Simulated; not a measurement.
**Trilayer Al2ZnS4: surface electronic structure**

Aim: the bands that angle-resolved photoemission would see on trilayer Al2ZnS4, and the vacuum level.

Calculated with an electronic-structure code; DFT, PBEsol, plane-wave PAW, default files, scalar-relativistic.

## 1. The structure

It takes space group R-3m (No. 166, trigonal). The conventional cell has a = 3.696 Å, b = 3.696 Å, c = 36.581 Å, α = 90.00°, β = 90.00°, γ = 120.00°. Zn has 6 S at 2.50 Å nearest. S has 1 Al at 2.22 Å and 3 Zn at 2.50 Å nearest. Nearest to S lie 3 Al at 2.33 Å. Al has 4 S at 2.22 to 2.33 Å nearest. Farther neighbours and most contacts between anions are not listed.

As a file:

```cif
data_structure
_symmetry_space_group_name_H-M 'R-3m:H'
_symmetry_Int_Tables_number 166
_cell_length_a 3.6957
_cell_length_b 3.6957
_cell_length_c 36.5814
_cell_angle_alpha 90.000
_cell_angle_beta 90.000
_cell_angle_gamma 120.000
_cell_volume 432.69
loop_
_atom_site_label
_atom_site_type_symbol
_atom_site_symmetry_multiplicity
_atom_site_Wyckoff_symbol
_atom_site_fract_x
_atom_site_fract_y
_atom_site_fract_z
_atom_site_occupancy
Zn1 Zn 3 a 0.00000 0.00000 0.00000 1
S1 S 6 c 0.00000 0.00000 0.29776 1
S2 S 6 c 0.66667 0.33333 0.21141 1
Al1 Al 6 c 0.66667 0.33333 0.09622 1
```

## 2. The crystal that the slab is cut from

The crystal itself, as given and without relaxation, is the reference for what the surface changes.

Contents of input.yaml:

```yaml
crystal:
  lattice:
    - [1.8478440382, 1.0668532529, 12.1938076707]
    - [-1.8478440382, 1.0668532529, 12.1938076707]
    - [0.0, -2.1337065057, 12.1938076707]
  atoms:
    - { symbol: Zn, position: [0.0, 0.0, 0.0] }
    - { symbol: S, position: [0.29776, 0.29776, 0.29776] }
    - { symbol: S, position: [0.70224, 0.70224, 0.70224] }
    - { symbol: S, position: [0.878081, 0.878081, 0.878081] }
    - { symbol: S, position: [0.121919, 0.121919, 0.121919] }
    - { symbol: Al, position: [0.76289, 0.76289, 0.76289] }
    - { symbol: Al, position: [0.23711, 0.23711, 0.23711] }
kpoints:
  mp_grid: { grid: [8, 8, 8] }
scf:
  occupations: { method: fermi_dirac, width: 0.02 }
  n_extra_bands: 4
hamiltonian:
  xc: pbesol
  pseudopotentials: { kind: paw }
output:
  forces: true
  stress: true
```

Launch:

```console
$ dft run input.yaml --threads 4 --pin off --max-ram 14336MiB --backend cpu --events-out ev --progress --plain --runs-dir out
```

Numbers of over 12 decimals in the logs are rounded to 6 here.

The log of the run:

```text
basis.fft_grid_basis auto: the FFT boxes are laid along the combinations [[1, 0, -1], [0, 1, -1], [0, 0, 1]] of the cell's own vectors, 3.696, 3.696 and 12.379 Å long. The dense box has 25×25×90 points. Along the cell's own vectors, as sized, it would have 90×90×90, 12.96 times as many. Of the 12 symmetry operations that the crystal satisfies within crystal.symmetry.tolerance (time reversal apart; of a slab, those th [...]
scf.n_extra_bands = 4 over 21 filled bands (N_el = 42.0): the run solves 25 bands
Engine: dft, aarch64-unknown-linux-gnu
Pseudopotentials: kind: paw
Pseudopotential: Zn, paw, valence charge 12, recommended cutoff 420 eV (normal), Zn.paw
Pseudopotential: S, paw, valence charge 6, recommended cutoff 420 eV (normal), S.paw
Pseudopotential: Al, paw, valence charge 3, recommended cutoff 420 eV (normal), Al.paw
Functional definition: PBEsol
  exchange = pbesol_x
  correlation = pbesol_c
Crystal: 7 atoms, lattice volume = 144.232 Å³
Basis set: ecut = 420 eV, 2831 PW (Γ), FFT grids on a1−a3, a2−a3, a3, exchange–correlation on 50×50×180 points (8 copies of the dense FFT grid, shifted against one another)
Bands: 25, of which v1, the nominal top of the filled ones, is band 21 counted from 1 (20 counted from 0)
Symmetry: 12 space group operations
Space group: R-3m (ITA 166), of the structure as read, at distance tolerance 5.2e-5 Å
k-points: 65 of 512
Non-local potential: Zn, projectors of the file, l = 0: 2, l = 1: 2, l = 2: 3, l = 3: 1
Non-local potential: S, projectors of the file, l = 0: 2, l = 1: 2, l = 2: 2
Non-local potential: Al, projectors of the file, l = 0: 2, l = 1: 2, l = 2: 1
PAW form: soft (Blöchl's): semilocal exchange-correlation on the pseudo side does not see the compensation charge
PAW frozen core: Zn, regenerated for the run's functional, and the local potential with it (the file was generated under x = pbe(κ = 0.804, μ = 0.219515), c = pbe(β = 0.066725))
PAW frozen core: S, regenerated for the run's functional, and the local potential with it (the file was generated under x = pbe(κ = 0.804, μ = 0.219515), c = pbe(β = 0.066725))
PAW frozen core: Al, regenerated for the run's functional, and the local potential with it (the file was generated under x = pbe(κ = 0.804, μ = 0.219515), c = pbe(β = 0.066725))
PAW one-centre angular grid: Zn, 590 points (default); XC on 64 Gauss nodes
PAW one-centre angular grid: S, 110 points (default); XC on 64 Gauss nodes
PAW one-centre angular grid: Al, 110 points (default); XC on 64 Gauss nodes
Initial density: superposition of atomic densities (neutral atoms: chi_scale 0, normalization atom), corrected by the library's trained network
Initial wavefunctions: pseudopotential atomic-orbital guess
Functional: x = pbesol(κ = 0.804, μ = 0.123457), c = pbesol(β = 0.046)
SCF iter   1: F=—  HF=-7875.972666 eV  |F-HF|=—  |Δ(HF+E_count)|=         —  Δρ=3.66e-3  dr2=2.59e-2  ethr=1.77e-3  ⟨swp⟩=7.3  Hψ=8495  notcnv=0
preconditioner: auto → Resta (q_TF=auto, 2.221 Å⁻¹)  ε∞=6.1  [insulator: Δε(μ)=1.247 eV  Ē_g=8.847 eV  σ=0.020 eV  W_gap=1.00  n_scr=32 (ndim 8)  ℏωp=20.0 eV  f_vac=0.016  D(μ)=0.00/eV (n_scr^D=0)  ε∞_Penn≈6.1]
SCF iter   2: F=—  HF=-7875.967527 eV  |F-HF|=—  |Δ(HF+E_count)|=   5.14e-3  Δρ=1.56e-3  dr2=5.46e-3  ethr=6.16e-5  ⟨swp⟩=2.0  Hψ=3490  notcnv=0
SCF iter   3: F=—  HF=-7875.967030 eV  |F-HF|=—  |Δ(HF+E_count)|=   4.98e-4  Δρ=1.07e-3  dr2=1.15e-3  ethr=1.30e-5  ⟨swp⟩=2.0  Hψ=2984  notcnv=0
SCF iter   4: F=—  HF=-7875.966573 eV  |F-HF|=—  |Δ(HF+E_count)|=   4.56e-4  Δρ=2.85e-4  dr2=1.51e-4  ethr=2.73e-6  ⟨swp⟩=2.0  Hψ=2704  notcnv=0
SCF iter   5: F=—  HF=-7875.966616 eV  |F-HF|=—  |Δ(HF+E_count)|=   4.29e-5  Δρ=7.03e-5  dr2=1.17e-5  ethr=3.59e-7  ⟨swp⟩=2.4  Hψ=2982  notcnv=0
SCF iter   6: F=—  HF=-7875.966572 eV  |F-HF|=—  |Δ(HF+E_count)|=   4.44e-5  Δρ=2.69e-5  dr2=1.51e-6  ethr=2.80e-8  ⟨swp⟩=2.0  Hψ=2460  notcnv=0
SCF iter   7: F=—  HF=-7875.966574 eV  |F-HF|=—  |Δ(HF+E_count)|=   2.60e-6  Δρ=6.53e-6  dr2=1.74e-7  ethr=3.60e-9  ⟨swp⟩=2.0  Hψ=2911  notcnv=0
SCF iter   8: F=-7875.966575 eV  HF=-7875.966575 eV  |F-HF|=3.31e-8  |Δ(HF+E_count)|=   2.45e-7  Δρ=3.33e-6  dr2=1.94e-8  ethr=2.38e-10  ⟨swp⟩=4.1  Hψ=5958  notcnv=0
SCF 1 converged in 8 iterations: F = -7875.966575 eV  dr2 = 1.94e-8
  greatest PAW one-centre occupation: 0.987 electrons in one spin orbital (limit 2), on the Zn atom at site 0 (counted from 0), in its partial waves of l = 2
SCF converged after 8 iterations
Free energy (F): -7875.966575 eV
Harris-Foulkes:  -7875.966575 eV  (|F-HF|=3.31e-8)
Internal energy: -7875.966575 eV  (E = F + TS)
E sigma→0 (E₀):  -7875.966575 eV
Fermi energy:    6.151001 eV
--- Per-component energies (eV) ---
  E_band       = -13.448132
  E_kinetic    = 604.366643
  E_local      = -3852.658951  (includes V_loc(G=0)·N_el)
  E_nonlocal   = 752.077768
  E_hartree    = 1684.944441
  E_xc         = -598.132449
  E_vxc        = -459.366452  (∫ρ·V_xc dr)
  E_paw        = -5039.674314  (= ΣΔE_a)
  E_vpaw       = -427.757585  (= ΣTr[D̂ρ^β])
  E_aug_tail   = -0.000365  (compensation charges beyond the density's cutoff)
  E_ewald      = -1427.972779
  E_core_change = 1.083430  (= ΣΔE_core)
  E_smearing   = -0.000000  (= −TS)
  E_closure    = -0.000000  (closes the sum)
  Σ components = -7875.966575   (vs F -7875.966575, Δ=0.00e0)
--- Forces (eV/Å), atoms counted from 1 ---
  atom   1  Zn     0.00000000     0.00000000     0.00000000
  atom   2  S      0.00000000    -0.00000000    -0.31855709
  atom   3  S     -0.00000000     0.00000000     0.31855709
  atom   4  S     -0.00000000    -0.00000000    -0.14274273
  atom   5  S      0.00000000     0.00000000     0.14274273
  atom   6  Al    -0.00000000    -0.00000000    -0.75318375
  atom   7  Al     0.00000000     0.00000000     0.75318375
  max |Σ_I F_I| component: 3.33e-16 eV/Å
--- Stress (GPa, compression-positive) ---
       -1.962320       0.000000      -0.000000
        0.000000      -1.962320      -0.000000
       -0.000000      -0.000000      -3.374277
  P = ⅓ Tr σ = -2.4330 GPa (-24.330 kbar)
```

Wall time 3.9 s (4 threads of Arm Neoverse V1, shared host); peak memory 0.55 GiB.

This step gave:

```
free energy         : -7875.9666 eV
Fermi energy        : 6.151 eV
gap by band count   : 1.264 eV
symmetry operations : 12
pressure            : -2.433 GPa
```

Forces of up to 0.75 eV/Å remain, so this geometry is not at rest at this level. At -2.4 GPa the cell is away from the equilibrium volume of this level: left free, it would shrink.

## 3. Relaxation

System of this step: Al2ZnS4. The cell holds 21 atoms: 12 S, 6 Al and 3 Zn. Cell: a = 3.696 Å, b = 3.696 Å, c = 48.308 Å, α = 90.0°, β = 90.0°, γ = 120.0°. It derives from Al2ZnS4. How the cell was made: sheets cut from a layered crystal; 3 sheets. Regions: L1, 1 atom (1 S); L2, 1 atom (1 Al); L3, 1 atom (1 S); mid, 3 atoms (2 S and 1 Zn); rest, 15 atoms (2 Zn, 8 S and 5 Al). Vacuum lies along c.

Levels and vacuum steps follow bond lengths, so the atoms are relaxed first. A dispersion term is on, which sets the spacing of the sheets.

Contents of input.yaml:

```yaml
crystal:
  lattice:
    - [3.695688076, 0.0, 0.0]
    - [-1.847844038, 3.200559759, 0.0]
    - [0.0, 0.0, 48.3075563658]
  atoms:
    - { symbol: S, position: [0.0, 0.0, 0.844744786] }
    - { symbol: Al, position: [0.666666667, 0.333333333, 0.825286463] }
    - { symbol: S, position: [0.666666667, 0.333333333, 0.77935859] }
    - { symbol: Zn, position: [0.0, 0.0, 0.752420296] }
    - { symbol: S, position: [0.333333333, 0.666666667, 0.725482002] }
    - { symbol: Al, position: [0.333333333, 0.666666667, 0.679554129] }
    - { symbol: S, position: [0.0, 0.0, 0.660095806] }
    - { symbol: S, position: [0.333333333, 0.666666667, 0.59232449] }
    - { symbol: Al, position: [0.0, 0.0, 0.572866167] }
    - { symbol: S, position: [0.0, 0.0, 0.526938294] }
    - { symbol: Zn, position: [0.333333333, 0.666666667, 0.5] }
    - { symbol: S, position: [0.666666667, 0.333333333, 0.473061706] }
    - { symbol: Al, position: [0.666666667, 0.333333333, 0.427133833] }
    - { symbol: S, position: [0.333333333, 0.666666667, 0.40767551] }
    - { symbol: S, position: [0.666666667, 0.333333333, 0.339904194] }
    - { symbol: Al, position: [0.333333333, 0.666666667, 0.320445871] }
    - { symbol: S, position: [0.333333333, 0.666666667, 0.274517998] }
    - { symbol: Zn, position: [0.666666667, 0.333333333, 0.247579704] }
    - { symbol: S, position: [0.0, 0.0, 0.22064141] }
    - { symbol: Al, position: [0.0, 0.0, 0.174713537] }
    - { symbol: S, position: [0.666666667, 0.333333333, 0.155255214] }
kpoints:
  mp_grid: { grid: [6, 6, 1] }
scf:
  occupations: { method: fermi_dirac, width: 0.02 }
  n_extra_bands: 16
hamiltonian:
  xc: pbesol
  pseudopotentials: { kind: paw }
  dispersion: d3bj
output:
  forces: true
  write_potential: true
  volumetric_format: []
relax:
  f_tol: 0.03
  max_steps: 45
```

The log of the run:

```text
[...]
Crystal: 21 atoms, lattice volume = 571.395 Å³
Basis set: ecut = 420 eV, 11189 PW (Γ), exchange–correlation on 50×50×648 points (8 copies of the dense FFT grid, shifted against one another)
Bands: 79, of which v1, the nominal top of the filled ones, is band 63 counted from 1 (62 counted from 0)
Symmetry: 12 space group operations
[...]
k-points: 7 of 36
[...]
SCF iter   1: F=—  HF=-23632.726929 eV  |F-HF|=—  |Δ(HF+E_count)|=         —  Δρ=3.21e-3  dr2=7.71e-2  ethr=1.77e-3  ⟨swp⟩=9.4  Hψ=2884  notcnv=0  defer=3
[...]
SCF iter   6: F=-23632.708415 eV  HF=-23632.708410 eV  |F-HF|=4.58e-6  |Δ(HF+E_count)|=   1.74e-5  Δρ=2.47e-5  dr2=4.40e-6  ethr=1.79e-8  ⟨swp⟩=11.3  Hψ=5444  notcnv=0
SCF 1 converged in 6 iterations: F = -23632.708415 eV  dr2 = 4.40e-6
[...]
relax step   1: F+E_penalty+E_count = -23632.70841453 eV  Δ(F+E_penalty+E_count) = +0.000e0 eV  max|allowed force component| = 8.337e-1 eV/Å  Δτ_max = 0.0000 Å  (6 SCF iters, dr2 threshold 2.25e-5 eV, accepted)
[...]
iter 1 solved again at ethr=2.13e-4 eV; its pass at ethr=3.10e-3 eV (dr2=2.68e-1 eV) is discarded
[...]
SCF iter   6: F=-23632.874763 eV  HF=-23632.874785 eV  |F-HF|=2.19e-5  |Δ(HF+E_count)|=   5.53e-5  Δρ=7.65e-5  dr2=4.14e-5  ethr=3.45e-8  ⟨swp⟩=10.0  Hψ=5258  notcnv=0
SCF 2 converged in 6 iterations: F = -23632.874763 eV  dr2 = 4.14e-5
relax step   2: F+E_penalty+E_count = -23632.87476299 eV  Δ(F+E_penalty+E_count) = -1.663e-1 eV  max|allowed force component| = 2.658e-1 eV/Å  Δτ_max = 0.1942 Å  (6 SCF iters, dr2 threshold 4.34e-5 eV, accepted)
[...]
SCF iter   7: F=-23632.921187 eV  HF=-23632.921186 eV  |F-HF|=4.84e-7  |Δ(HF+E_count)|=   8.40e-6  Δρ=2.15e-5  dr2=3.88e-6  ethr=3.50e-9  ⟨swp⟩=9.6  Hψ=5052  notcnv=0
SCF 3 converged in 7 iterations: F = -23632.921187 eV  dr2 = 3.88e-6
relax step   3: F+E_penalty+E_count = -23632.92118683 eV  Δ(F+E_penalty+E_count) = -4.642e-2 eV  max|allowed force component| = 7.287e-2 eV/Å  Δτ_max = 0.1936 Å  (7 SCF iters, dr2 threshold 4.42e-6 eV, accepted)
[...]
relax step   4: F+E_penalty+E_count = -23632.94408188 eV  Δ(F+E_penalty+E_count) = -2.290e-2 eV  max|allowed force component| = 6.883e-2 eV/Å  Δτ_max = 0.1952 Å  (9 SCF iters, accepted)
[...]
relax step   5: F+E_penalty+E_count = -23632.94722066 eV  Δ(F+E_penalty+E_count) = -3.139e-3 eV  max|allowed force component| = 3.596e-2 eV/Å  Δτ_max = 0.0942 Å  (8 SCF iters, accepted)
SCF iter   1: F=—  HF=-23632.948290 eV  |F-HF|=—  |Δ(HF+E_count)|=         —  Δρ=9.93e-4  dr2=4.94e-3  ethr=3.68e-5  ⟨swp⟩=3.3  Hψ=1285  notcnv=0  defer=67
[...]
SCF iter   7: F=-23632.947473 eV  HF=-23632.947473 eV  |F-HF|=4.91e-9  |Δ(HF+E_count)|=   4.88e-8  Δρ=1.53e-6  dr2=2.22e-8  ethr=7.94e-11  ⟨swp⟩=9.6  Hψ=4088  notcnv=0
SCF 6 converged in 7 iterations: F = -23632.947473 eV  dr2 = 2.22e-8
relax step   6: F+E_penalty+E_count = -23632.94747283 eV  Δ(F+E_penalty+E_count) = -2.522e-4 eV  max|allowed force component| = 1.151e-2 eV/Å  Δτ_max = 0.0177 Å  (7 SCF iters, accepted)
NSCF: frozen V_eff on 7 k-points
the band table was solved once a step of the walk had ended and its energy, with any forces and stress, was formed, with the checks that follow a solve (3120 applications of the Hamiltonian). They found nothing against the state; the energy, forces and stress were not computed again (output.eigenvalues in the input reference)
SCF converged after 7 iterations
Free energy (F): -23632.947473 eV
[...]
Internal energy: -23632.947473 eV  (E = F + TS)
E sigma→0 (E₀):  -23632.947473 eV
Fermi energy:    3.520420 eV
[...]
--- Forces (eV/Å), atoms counted from 1 ---
  atom   1  S      0.00000000     0.00000000    -0.00002835
  atom   2  Al     0.00000000    -0.00000000     0.00527884
  atom   3  S      0.00000000    -0.00000000    -0.00468063
  atom   4  Zn    -0.00000000     0.00000000    -0.00445100
  atom   5  S     -0.00000000     0.00000000     0.01150702
  atom   6  Al    -0.00000000     0.00000000    -0.00509000
  atom   7  S     -0.00000000    -0.00000000    -0.00424435
  atom   8  S     -0.00000000     0.00000000     0.00476169
  atom   9  Al     0.00000000    -0.00000000     0.00557169
  atom  10  S      0.00000000    -0.00000000    -0.00824413
  atom  11  Zn     0.00000000     0.00000000     0.00000000
  atom  12  S      0.00000000     0.00000000     0.00824413
  atom  13  Al     0.00000000     0.00000000    -0.00557169
  atom  14  S      0.00000000    -0.00000000    -0.00476169
  atom  15  S      0.00000000     0.00000000     0.00424435
  atom  16  Al    -0.00000000    -0.00000000     0.00509000
  atom  17  S     -0.00000000    -0.00000000    -0.01150702
  atom  18  Zn     0.00000000    -0.00000000     0.00445100
  atom  19  S      0.00000000     0.00000000     0.00468063
  atom  20  Al     0.00000000     0.00000000    -0.00527884
  atom  21  S      0.00000000    -0.00000000     0.00002835
  max |Σ_I F_I| component: 9.29e-18 eV/Å
--- Band table (eV; the first three rows and the last of 7) ---
  k-point 0: bands = [... 59 lower, 2.6304, 2.6304, 2.6305, 2.6305, 4.6015, 4.6959, 4.8024, 4.9070, ... 12 higher]
  k-point 1: bands = [... 59 lower, 2.0666, 2.7621, 2.7662, 2.7675, 5.5532, 5.5849, 5.6262, 5.6583, ... 12 higher]
  k-point 2: bands = [... 59 lower, 1.5417, 2.6920, 2.6989, 2.7039, 4.6639, 4.7582, 4.8860, 4.9694, ... 12 higher]
  k-point 6: bands = [... 59 lower, 1.3370, 1.3500, 1.3529, 1.3529, 5.8649, 5.8649, 6.1593, 6.1871, ... 12 higher]
--- Relaxed structure (6 steps of the walk, 6 accepted, 0 SCFs on fresh bases) ---
  F+E_penalty+E_count = -23632.94747283 eV   max|allowed force component| = 1.151e-2 eV/Å
  atoms:
    - { symbol: S, position: [-1.2707666165368605e-17, 0, 0.831610] }
    - { symbol: Al, position: [0.666667, 0.333333, 0.811798] }
    - { symbol: S, position: [0.666667, 0.333333, 0.766979] }
    - { symbol: Zn, position: [-1.1002168389393577e-17, 0, 0.741048] }
    - { symbol: S, position: [0.333333, 0.666667, 0.715117] }
    - { symbol: Al, position: [0.333333, 0.666667, 0.670327] }
    - { symbol: S, position: [-9.011203328926667e-18, 0, 0.650782] }
    - { symbol: S, position: [0.333333, 0.666667, 0.590238] }
    - { symbol: Al, position: [-2.1001500730975293e-18, 0, 0.570695] }
    - { symbol: S, position: [-9.966540039827518e-19, 0, 0.525908] }
    - { symbol: Zn, position: [0.333333, 0.666667, 0.500000] }
    - { symbol: S, position: [0.666667, 0.333333, 0.474092] }
    - { symbol: Al, position: [0.666667, 0.333333, 0.429305] }
    - { symbol: S, position: [0.333333, 0.666667, 0.409762] }
    - { symbol: S, position: [0.666667, 0.333333, 0.349218] }
    - { symbol: Al, position: [0.333333, 0.666667, 0.329673] }
    - { symbol: S, position: [0.333333, 0.666667, 0.284883] }
    - { symbol: Zn, position: [0.666667, 0.333333, 0.258952] }
    - { symbol: S, position: [1.1977336593913108e-17, 0, 0.233021] }
    - { symbol: Al, position: [1.3049953348132233e-17, 0, 0.188202] }
    - { symbol: S, position: [0.666667, 0.333333, 0.168390] }
```

Wall time 36 s (4 threads); peak memory 1.5 GiB.

Step by step:

| step | energy less that of the first step (eV) | largest force component (eV/Å) |
| --- | --- | --- |
| 1 | 0.0000 | 0.8337 |
| 2 | -0.1663 | 0.2658 |
| 3 | -0.2128 | 0.0729 |
| 4 | -0.2357 | 0.0688 |
| 5 | -0.2388 | 0.0360 |
| 6 | -0.2391 | 0.0115 |

The run keeps the 12 symmetry operations that it works with, so distortions that break them were not tested.

The atoms that moved most (Å):

| atom | dx | dy | dz | length |
| --- | --- | --- | --- | --- |
| Al20 | 0.000 | 0.000 | 0.652 | 0.652 |
| Al2 | 0.000 | 0.000 | -0.652 | 0.652 |
| S21 | 0.000 | 0.000 | 0.635 | 0.635 |
| S1 | 0.000 | 0.000 | -0.635 | 0.635 |
| S19 | 0.000 | 0.000 | 0.598 | 0.598 |
| S3 | 0.000 | 0.000 | -0.598 | 0.598 |
| Zn18 | 0.000 | 0.000 | 0.549 | 0.549 |
| Zn4 | 0.000 | 0.000 | -0.549 | 0.549 |

Numbers from this step:

| Property | Result |
| --- | --- |
| free energy | -23632.9475 eV |
| Fermi energy | 3.520 eV |
| gap on the k-mesh | 1.472 eV |
| ionisation potential, upper face | 5.214 eV |
| upper vacuum level less the lowest empty level (Kohn–Sham affinity) | 3.742 eV |
| ionisation potential, lower face | 5.214 eV |

Moves this large partly reflect the lattice, which isn't this functional's own: the parent crystal stands at -2.4 GPa.

[end of part 1 of 3]

[Logs are printed without paths, hosts, clocks, repeated set-up lines and the standing remarks that a program may print on its own settings, such as how far it seeks lower states.]

[Hosts, paths, dates, database ids (printed as entryN), source tags and the programs' standing remarks are cut or masked in the printed files.]

[Maps of the electrostatic potential energy from the program leave out the sawtooth potential of an applied field or a dipole correction, so their vacuum need not be flat; work functions include it.]
